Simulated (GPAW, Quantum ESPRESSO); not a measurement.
# Ca3GeO (Pm-3m): the O K absorption edge, part 2 of 4

Aim: the O K edge of Ca3GeO (Pm-3m) by two routes, a Lanczos recursion (XSpectra) and a sum over empty bands (GPAW), to see which features are robust.

Quantum ESPRESSO 7.5 and GPAW 26.7.0; core-hole supercells, plane-wave PAW LDA.

So far. Step 2 (The field without a hole (Quantum ESPRESSO)): The mesh shows no gap, so the system is treated as a metal and the core electron is put at the Fermi level (neutral cell). Step 3 (Spectrum without a core hole, O atom 5 (Quantum …): Main maxima below 24 eV (height): 2.0 eV (1.32), 3.2 eV (1.20), 5.6 eV (2.66), 8.2 eV (1.79), 14.7 eV (1.02) and 22.0 eV (1.12). A K edge sees empty p states on the absorber.

## (6) The atom with a core hole (Quantum ESPRESSO)

Level of this step: all-electron atom with a core hole and its PAW potential, LDA, scalar-relativistic (Quantum ESPRESSO).

The final state has one core electron fewer, so a PAW data set is made for an atom with that hole.

O.lda-n-kjpaw-1sch.ld1.in

```
&input
   title='O', zed=8., rel=1, iswitch=3, dft='PZ',
   config='1s1 2s2 2p5'
/
&inputp
   file_pseudopw='O.lda-n-kjpaw-1sch.UPF', author='',
   lpaw=.true.,
   pseudotype=3,
   lloc=-1,
   rcloc=1.1,
   which_augfun='PSQ',
   rmatch_augfun_nc=.true.,
   nlcc=.true.,
   new_core_ps=.true.,
   rcore=0.7,
   tm=.true.,
   zval=7,
   lgipaw_reconstruction=.true., use_paw_as_gipaw=.true.
/
4
2S  1  0  2.00  0.00  1.00  1.30  0.0
2S  1  0  0.00  1.00  1.00  1.30  0.0
2P  2  1  5.00  0.00  0.90  1.35  0.0
2P  2  1  0.00  0.05  0.90  1.35  0.0
```

Command:

```console
$ ld1.x < O.lda-n-kjpaw-1sch.ld1.in > O.lda-n-kjpaw-1sch.ld1.out
```

The log of the run:

```text
     [... banner and references ...]
PAW data will be used for GIPAW calculation
     --------------------------- All-electron run ----------------------------

     O
     scalar relativistic calculation

     atomic number is  8.00
     dft =PZ   lsd =0 sic =0 latt =0  beta=0.20 tr2=1.0E-14
     Exchange-correlation= PZ
                           (   1   1   0   0   0   0   0)
     mesh =1095 r(mesh) =  99.04343 a.u. xmin = -7.00 dx = 0.01250
     1 Ry =  13.60569312 eV, c = 137.03599908

     n l     nl                  e(Ry)          e(Ha)          e(eV)
     1 0     1S 1( 1.00)       -41.9355       -20.9678      -570.5619
     2 0     2S 1( 2.00)        -1.9275        -0.9637       -26.2246
     2 1     2P 1( 5.00)        -0.8665        -0.4332       -11.7888

     final scf error:  4.0E-15 reached in  24 iterations

     Etot =    -110.050736 Ry,     -55.025368 Ha,   -1497.316544 eV

     Ekin =     109.503055 Ry,      54.751527 Ha,    1489.864957 eV
     Encl =    -270.735536 Ry,    -135.367768 Ha,   -3683.544616 eV
     Eh   =      63.959833 Ry,      31.979916 Ha,     870.217855 eV
     Exc  =     -12.778088 Ry,      -6.389044 Ha,    -173.854739 eV

     normalization and overlap integrals

     s(1S/1S) =  1.000000  <r> =   0.1934  <r2> =    0.0503  r(max) =   0.1266
     s(1S/2S) = -0.000240
     s(2S/2S) =  1.000000  <r> =   1.0741  <r2> =    1.4086  r(max) =   0.8151
     s(2P/2P) =  1.000000  <r> =   1.0981  <r2> =    1.6070  r(max) =   0.7104

     ------------------------ End of All-electron run ------------------------

     --------------------- Generating PAW atomic setup --------------------

      Generating local potential from pseudized AE potential:
      Matching radius rcloc =   1.1000

[...]
(   1   1   0   0   0   0   0)
     mesh =1095 r(mesh) =  99.04343 a.u. xmin = -7.00 dx = 0.01250
     1 Ry =  13.60569312 eV, c = 137.03599908

     n l     nl                  e(Ry)          e(Ha)          e(eV)
[...]
final scf error:  4.0E-15 reached in  24 iterations

     Etot =    -110.050736 Ry,     -55.025368 Ha,   -1497.316544 eV

     Ekin =     109.503055 Ry,      54.751527 Ha,    1489.864957 eV
     Encl =    -270.735536 Ry,    -135.367768 Ha,   -3683.544616 eV
     Eh   =      63.959833 Ry,      31.979916 Ha,     870.217855 eV
     Exc  =     -12.778088 Ry,      -6.389044 Ha,    -173.854739 eV

     normalization and overlap integrals

     s(1S/1S) =  1.000000  <r> =   0.1934  <r2> =    0.0503  r(max) =   0.1266
     s(1S/2S) = -0.000240
     s(2S/2S) =  1.000000  <r> =   1.0741  <r2> =    1.4086  r(max) =   0.8151
     s(2P/2P) =  1.000000  <r> =   1.0981  <r2> =    1.6070  r(max) =   0.7104

     ------------------------ End of All-electron run ------------------------

     ---------------------- Testing the pseudopotential ----------------------

     O
     scalar relativistic calculation

     atomic number is  8.00   valence charge is  7.00
     dft = SLA  PZ   NOGX NOGC   lsd =0 sic =0 latt =0  beta=0.20 tr2=1.0E-14
     mesh =1095 r(mesh) =  99.04343 xmin = -7.00 dx = 0.01250

     n l     nl             e AE (Ry)        e PS (Ry)    De AE-PS (Ry)
     1 0     2S   1( 2.00)       -1.92747       -1.92748        0.00000
     2 1     2P   1( 5.00)       -0.86646       -0.86647        0.00001

     eps = 5.7E-18  iter =  4

     Etot =    -110.050736 Ry,     -55.025368 Ha,   -1497.316544 eV
     Etotps =   -50.907907 Ry,     -25.453954 Ha,    -692.637362 eV

     Ekin =      48.297585 Ry,      24.148792 Ha,     657.122117 eV
     Encl =    -128.150435 Ry,     -64.075217 Ha,   -1743.575486 eV
     Ehrt =      41.723026 Ry,      20.861513 Ha,     567.670689 eV
     Ecxc =     -12.778083 Ry,      -6.389042 Ha,    -173.854681 eV
     (Ecc =      -0.066544 Ry,      -0.033272 Ha,      -0.905381 eV)

     ---------------------- End of pseudopotential test ----------------------
```

Elapsed: 0.65 s, on 1 MPI rank of Arm Neoverse V1, shared host; peak memory 0.12 GiB.

Removing the core electron and adding it to the valence shell costs the free atom 530.6 eV.

## (7) Supercell with XCH, O atom 5 (Quantum ESPRESSO)

The holes are 6.7 Å apart. The excited electron is kept in the cell, where it fills the lowest empty states and screens the hole.

scf.in

```
&control
   calculation='scf', prefix='x', pseudo_dir='../pp', outdir='tmp', tprnfor=.true.
/
&system
   ibrav=0, nat=10, ntyp=4, nbnd=50
   ecutwfc=50, ecutrho=360
   occupations='smearing', smearing='mv', degauss=0.015
/
&electrons
   conv_thr=1.0e-07, electron_maxstep=120
   mixing_beta=0.5
/
ATOMIC_SPECIES
Ge 1.0 Ge.lda-n-kjpaw.UPF
Ca 1.0 Ca.lda-spn-kjpaw.UPF
O0 1.0 O.lda-n-kjpaw-1sch.UPF
O 1.0 O.lda-n-kjpaw.UPF
CELL_PARAMETERS angstrom
  4.72800000 0.00000000 4.72800000
  0.00000000 4.72800000 4.72800000
  -4.72800000 0.00000000 4.72800000
ATOMIC_POSITIONS crystal
Ge   0.00000000 0.00000000 0.00000000
Ge   0.50000000 0.00000000 0.50000000
Ca   0.50000000 0.00000000 0.00000000
Ca   0.00000000 0.00000000 0.50000000
Ca   0.00000000 0.50000000 0.00000000
Ca   0.50000000 0.50000000 0.50000000
Ca   0.00000000 0.50000000 0.50000000
Ca   0.50000000 0.50000000 0.00000000
O0   0.25000000 0.50000000 0.75000000
O    0.75000000 0.50000000 0.25000000
K_POINTS automatic
5 5 5 0 0 0
```

Command:

```console
$ OMP_NUM_THREADS=1 mpirun --oversubscribe --bind-to none -np 4 pw.x -nk 4 -in scf.in > scf.out
```

The log of the run:

```text
     [... banner and references ...]
[banner, memory and clock lines left out]
using ibrav=0 with symmetry is DISCOURAGED, use correct ibrav instead

     G-vector sticks info

     bravais-lattice index     =            0
     lattice parameter (alat)  =      12.6355  a.u.
     unit-cell volume          =    1426.4580 (a.u.)^3
     number of atoms/cell      =           10
     number of atomic types    =            4
     number of electrons       =        81.00
     number of Kohn-Sham states=           50
     kinetic-energy cutoff     =      50.0000  Ry
     charge density cutoff     =     360.0000  Ry
     scf convergence threshold =      1.0E-07
     mixing beta               =       0.5000
     number of iterations used =            8  plain     mixing
     Exchange-correlation= SLA  PZ   NOGX NOGC
                           (   1   1   0   0   0   0   0)

     celldm(1)=  12.635468  celldm(2)=   0.000000  celldm(3)=   0.000000
     celldm(4)=   0.000000  celldm(5)=   0.000000  celldm(6)=   0.000000

     crystal axes: (cart. coord. in units of alat)
               a(1) = (   0.707107   0.000000   0.707107 )
               a(2) = (   0.000000   0.707107   0.707107 )
               a(3) = (  -0.707107   0.000000   0.707107 )

     reciprocal axes: (cart. coord. in units 2 pi/alat)
               b(1) = (  0.707107 -0.707107  0.707107 )
               b(2) = (  0.000000  1.414214 -0.000000 )
               b(3) = ( -0.707107 -0.707107  0.707107 )

     PseudoPot. #1 for Ge:     Pseudo is Projector augmented-wave + core cor, Zval =  4.0

     PseudoPot. #2 for Ca:     Pseudo is Projector augmented-wave + core cor, Zval = 10.0

[...]
Davidson diagonalization with overlap
     ethr =  8.16E-10,  avg # of iterations =  4.9

     End of self-consistent calculation

          k = 0.0000 0.0000 0.0000 (  8609 PWs)   bands (ev):

   -32.6113 -32.5277 -32.5277 -32.5277 -32.4896 -32.4896 -16.4561 -14.1870
   -14.1870 -14.1870 -13.9940 -13.9940 -13.9940 -13.8008 -13.7458 -13.7458
   -13.7420 -13.7420 -13.7420 -13.6632 -13.6632 -13.6632 -13.5943 -13.5943
   -13.5943  -9.7785  -1.3473  -1.3473  -1.3473   0.2720   0.9989   3.4081
     3.4081   3.4081   6.9608   6.9608   6.9608   8.3332   8.3332   8.3332
     8.3498   8.3498   8.8164   8.8164   8.8164   9.1112   9.1112   9.1112
     9.3639  10.9288

     [... bands of 9 further k-points ...]

     the Fermi energy is     9.0934 ev

!    total energy              =   -1190.26976585 Ry
     total all-electron energy =    -16790.430762 Ry
     estimated scf accuracy    <       0.00000004 Ry
     smearing contrib. (-TS)   =      -0.00244980 Ry
     internal energy E=F+TS    =   -1190.26731605 Ry

     The total energy is F=E-TS. E is the sum of the following terms:
     one-electron contribution =    -232.86038440 Ry
     hartree contribution      =     146.82670878 Ry
     xc contribution           =    -102.20022090 Ry
     ewald contribution        =    -354.87355054 Ry
     one-center paw contrib.   =    -647.15986899 Ry

     convergence has been achieved in  13 iterations

     Forces acting on atoms (cartesian axes, Ry/au):

     atom    1 type  1   force =     0.00000000   -0.00000000   -0.00000000
     atom    2 type  1   force =    -0.00000000    0.00000000    0.00000000
     atom    3 type  2   force =     0.00000000   -0.03598612    0.00000000
[...]
atom    9 type  3   force =     0.00000000   -0.00000000    0.00000000
     atom   10 type  4   force =    -0.00000000   -0.00000000    0.00000000

     Total force =     0.088148     Total SCF correction =     0.000759

     XML data file, charge density, pseudopotentials, collected wavefunctions
```

It took 60 s on 4 MPI ranks; peak memory 0.32 GiB; 4 min of CPU time.

Energy with the hole: -228445.448 eV, cores included.

## (8) Spectrum with XCH, O atom 5 (Quantum ESPRESSO)

The Lanczos recursion gives the spectrum without computing empty bands; each polarisation needs a run of its own on the full k mesh. xe0 is set between filled and empty states, and states below it are cut, here at the Fermi level, which holds the excited electron. The file of filecore holds the core orbital, taken from the hole-free data set.

xspectra.in

```
&input_xspectra
   calculation='xanes_dipole', edge='K'
   prefix='x', outdir='tmp', xiabs=3, xe0=9.0934
   xonly_plot=.false., x_save_file='xanes.sav'
   xniter=3000, xcheck_conv=20, xerror=0.005
   xcoordcrys=.false., xepsilon(1)=1, xepsilon(2)=0, xepsilon(3)=0
/
&plot
   xnepoint=413, xemin=-10, xemax=45, terminator=.true., cut_occ_states=.true.
   xgamma=0.4
/
&pseudos
   filecore='../O.wfc'
/
&cut_occ
   cut_desmooth=0.1, cut_stepl=0.05, cut_stepu=0.05, cut_ierror=1e-5
/
6 6 6 0 0 0
```

Command:

```console
$ OMP_NUM_THREADS=1 mpirun --oversubscribe --bind-to none -np 4 xspectra.x -nk 4 -in xspectra.in > xspectra.out
```

The log of the run:

```text
     [... banner and references ...]
Reading input_file

     calculation: xanes_dipole

     xepsilon  [cartesian coordinates]:   1.000000   0.000000   0.000000

     xonly_plot: FALSE
        => complete calculation: Lanczos + spectrum plot

     filecore (core-wavefunction file): ../O.wfc

     main plot parameters:
        cut_occ_states: TRUE
        gamma_mode:  constant
        -> using xgamma [eV]:  0.40
        xemin [eV]: -10.00
        xemax [eV]:  45.00
        xnepoint:  413
        xe0 [eV]:   9.093400 (energy zero read in input file)

     WARNING: variable ef_r is obsolete

                      Reading SCF save directory: x.save

     tmp/x.save/

     Exchange-correlation= PZ
                           (   1   1   0   0   0   0   0)

     G-vector sticks info

                           Getting the Fermi energy

     From SCF save directory:
        ehomo [eV]:    9.4292 (highest occupied level)
        elumo [eV]:    9.4592 (lowest occupied level)
        ef    [eV]:    9.4292

     -> ef (in eV) will be written in x_save_file

                           Energy zero of the spectrum

     -> ef will NOT be used as energy zero of the spectrum
       (because xe0 read in input file)

     G-vector sticks info

     bravais-lattice index     =            0
     lattice parameter (alat)  =      12.6355  a.u.
     unit-cell volume          =    1426.4580 (a.u.)^3
     number of atoms/cell      =           10
     number of atomic types    =            4
     number of electrons       =        81.00
     number of Kohn-Sham states=           50
     kinetic-energy cutoff     =      50.0000  Ry
     charge density cutoff     =     360.0000  Ry
     Exchange-correlation= PZ
                           (   1   1   0   0   0   0   0)

     celldm(1)=  12.635468  celldm(2)=   0.000000  celldm(3)=   0.000000
     celldm(4)=   0.000000  celldm(5)=   0.000000  celldm(6)=   0.000000

     crystal axes: (cart. coord. in units of alat)
               a(1) = (   0.707107   0.000000   0.707107 )
               a(2) = (   0.000000   0.707107   0.707107 )
               a(3) = (  -0.707107   0.000000   0.707107 )

     reciprocal axes: (cart. coord. in units 2 pi/alat)
               b(1) = (  0.707107 -0.707107  0.707107 )
               b(2) = (  0.000000  1.414214 -0.000000 )
               b(3) = ( -0.707107 -0.707107  0.707107 )

     PseudoPot. #1 for Ge:     Pseudo is Projector augmented-wave + core cor, Zval =  4.0

     PseudoPot. #2 for Ca:     Pseudo is Projector augmented-wave + core cor, Zval = 10.0

     ../pp/O.lda-n-kjpaw-1sch.UPF
     Pseudo is Projector augmented-wave + core cor, Zval =  7.0
     Shape of augmentation charge: PSQ
     Using radial grid of 1095 points,  4 beta functions with:
                l(1) =   0
                l(2) =   0
                l(3) =   1
                l(4) =   1
     Q(r) pseudized with 0 coefficients

     ../pp/O.lda-n-kjpaw.UPF
     Pseudo is Projector augmented-wave + core cor, Zval =  6.0
     Shape of augmentation charge: PSQ
     Using radial grid of 1095 points,  4 beta functions with:
                l(1) =   0
                l(2) =   0
                l(3) =   1
                l(4) =   1
     Q(r) pseudized with 0 coefficients

     atomic species   valence    mass     pseudopotential
     Ge                4.00     1.00000     Ge( 1.00)
     Ca               10.00     1.00000     Ca( 1.00)
     O0                7.00     1.00000     O ( 1.00)
     O                 6.00     1.00000     O ( 1.00)

     48 Sym. Ops., with inversion, found

   Cartesian axes

     site n.     atom                  positions (alat units)
         1        Ge     tau(   1) = (   0.0000000   0.0000000   0.0000000  )
         2        Ge     tau(   2) = (   0.0000000   0.0000000   0.7071068  )
         3        Ca     tau(   3) = (   0.3535534   0.0000000   0.3535534  )
         4        Ca     tau(   4) = (  -0.3535534   0.0000000   0.3535534  )
         5        Ca     tau(   5) = (   0.0000000   0.3535534   0.3535534  )
         6        Ca     tau(   6) = (   0.0000000   0.3535534   1.0606602  )
         7        Ca     tau(   7) = (  -0.3535534   0.3535534   0.7071068  )
         8        Ca     tau(   8) = (   0.3535534   0.3535534   0.7071068  )
         9        O0     tau(   9) = (  -0.3535534   0.3535534   1.0606602  )
        10        O      tau(  10) = (   0.3535534   0.3535534   1.0606602  )

     number of k points=   216  Marzari-Vanderbilt smearing, width (Ry)=  0.0150

     Number of k-points >= 100: set verbosity='high' to print them.

     Dense  grid:   164193 G-vectors     FFT dimensions: (  80,  80,  80)

     Smooth grid:    68105 G-vectors     FFT dimensions: (  60,  60,  60)

     The potential is recalculated from file :
     tmp/x.save/charge-density

     Starting wfcs are   64 atomic wfcs
     Checking if some PAW data can be deallocated...

               Reading core wavefunction file for the absorbing atom

     ../O.wfc successfully read

                              Attributing the PAW radii
                     for the absorbing atom [units: Bohr radius]

        PAW proj 1: r_paw(l= 0)= 1.95  (1.5*r_cut)
        PAW proj 2: r_paw(l= 0)= 1.95  (1.5*r_cut)
        PAW proj 3: r_paw(l= 1)= 2.03  (1.5*r_cut)
        PAW proj 4: r_paw(l= 1)= 2.03  (1.5*r_cut)

        NB: The calculation will not necessary use all these r_paw values.
            - For a edge in the electric-dipole approximation,
              only the r_paw(l=1) values are used.
            - For a K edge in the electric-quadrupole approximation,
              only the r_paw(l=2) values are used.

            - For a L2 or L3 edge in the electric-quadrupole approximation,

              all projectors (s, p and d) are used.

                          Starting XANES calculation
                     in the electric dipole approximation

     Method of calculation based on the Lanczos recursion algorithm
        - STEP 1: Construction of a kpoint-dependent Lanczos basis,
          in which the Hamiltonian is tridiagonal (each 'iter'
          corresponds to the calculation of one more Lanczos vector)
        - STEP 2: Calculation of the cross-section as a continued fraction
          averaged over the k-points.

     ... Begin STEP 1 ...

        Radial transition matrix element(s) used in the calculation of the
        initial vector of the Lanczos basis (|tilde{phi}_abs> normalized)
        | For PAW proj. (l=1) #1: radial matrix element =   0.161351071
        | For PAW proj. (l=1) #2: radial matrix element =   0.207521030

NB: the    54 k-point are not all listed below because npool=  4
        |-------------------------------------------------------------
        ! k-point #     1:  ( 0.0000,  0.0000,  0.0000),  0.0093,   1
        |-------------------------------------------------------------
 okvan= T
        |   Norm of the initial Lanczos vector: 0.11109612E+00
        |   Estimated error at iter     20:   1.00503727
        |   Estimated error at iter     40:   0.44629322
        |   Estimated error at iter     60:   0.22112892
        |   Estimated error at iter     80:   0.17216530
        |   Estimated error at iter    100:   0.02179607
[...]
!   => CONVERGED at iter    160 with error=  0.00133042
        |-------------------------------------------------------------
        ! k-point #     2:  (-0.1179, -0.1179,  0.1179),  0.0093,   1
        |-------------------------------------------------------------
 okvan= T
        |   Norm of the initial Lanczos vector: 0.11106500E+00
[...]
!   => CONVERGED at iter    420 with error=  0.00484924
        |-------------------------------------------------------------
     [... 51 further k-points ...]
        ! k-point #    54:  (-0.4714, -0.2357,  0.7071),  0.0093,   1
        |-------------------------------------------------------------
 okvan= T
        |   Norm of the initial Lanczos vector: 0.11107335E+00
[...]
|   Estimated error at iter    400:   0.00610390
        |   Estimated error at iter    420:   0.00558937
        |   Estimated error at iter    440:   0.00559306
        !   => CONVERGED at iter    460 with error=  0.00444064

     Results of STEP 1 successfully written in x_save_file
     x_save_file name:
     ->  xanes.sav
     x_save_file version:  2

     ... End STEP 1 ...

     ... Begin STEP 2 ...

     The spectrum is calculated using the following parameters:
        xe0 [eV]:    9.0934
        the occupied states are elimintate from the spectrum
        xemin [eV]: -10.00
        xemax [eV]:  45.00
        xnepoint:  413
        constant broadening parameter [eV]:    0.400
        Core level energy [eV]:  -543.1
         (from electron binding energy of neutral atoms in X-ray data booklet)

     Cross-section successfully written in xanes.dat

     ... End STEP 2 ...

                                END JOB XSpectra
```

The job ended after 3.4 min (4 MPI ranks; peak memory 0.24 GiB; 14 min of CPU time).

The O K spectrum, O atom 5, excited-electron core hole (neutral cell) (energy from the energy zero of the input (xe0, at the border of filled and empty states); intensity scaled to a mean of 1 over the first 20 eV; the points at xe0, where the cut of filled states can leave a spike, are interpolated):

```csv
E (eV),intensity
-2.00,0.09
-1.25,0.15
-0.50,0.33
0.25,1.19
1.00,1.66
1.75,1.39
2.50,1.08
3.25,1.55
4.00,2.50
4.75,2.02
5.50,1.13
6.25,0.86
7.00,1.27
7.75,0.67
8.50,0.38
9.25,0.40
10.00,0.54
10.75,0.56
11.50,0.71
12.25,0.70
13.00,0.88
13.75,1.09
14.50,0.97
15.25,0.92
16.00,0.74
16.75,0.70
17.50,0.78
18.25,0.74
19.00,0.66
19.75,0.83
20.50,1.31
21.25,1.03
22.00,0.83
22.75,0.98
23.50,1.07
24.25,0.93
25.00,0.68
25.75,0.69
26.50,0.80
27.25,0.80
28.00,0.78
28.75,0.68
29.50,0.71
30.25,0.69
31.00,0.79
31.75,0.75
```

Main maxima below 24 eV (height): 0.8 eV (1.69), 3.9 eV (2.51), 7.0 eV (1.28), 13.8 eV (1.09), 20.6 eV (1.33) and 23.1 eV (1.16). 

The total-energy difference is 535.15 eV. One term is added: -8.83 eV, since the hole is spin-paired here and a spin-polarised one costs that much less in the free atom (computed apart). The photon energy is then 526.32 eV. The functional leaves an error in such absolute values: in the free atom LDA prices this hole 4.1 eV below PBE (computed apart), and PBE is itself good to a few eV.

(Continued in part 3 of 4.)

[Banner, clock and machine lines of the logs are left out without a mark of their own.]

[Logs are printed without paths, hosts, clocks, repeated set-up lines and the standing remarks that a program may print on its own settings, such as how far it seeks lower states.]

[Hosts, paths, dates, database ids (printed as entryN), source tags and the programs' standing remarks are cut or masked in the printed files.]

[Lists of maxima count a maximum above −3 eV only where it reaches 4 % of the highest in the window and stands out from its surroundings by 2 % of it (1.5 % where it reaches 55 %); shoulders and weaker maxima are passed over, and of the rest the first, up to two pre-edge ones and the few strongest are named.]
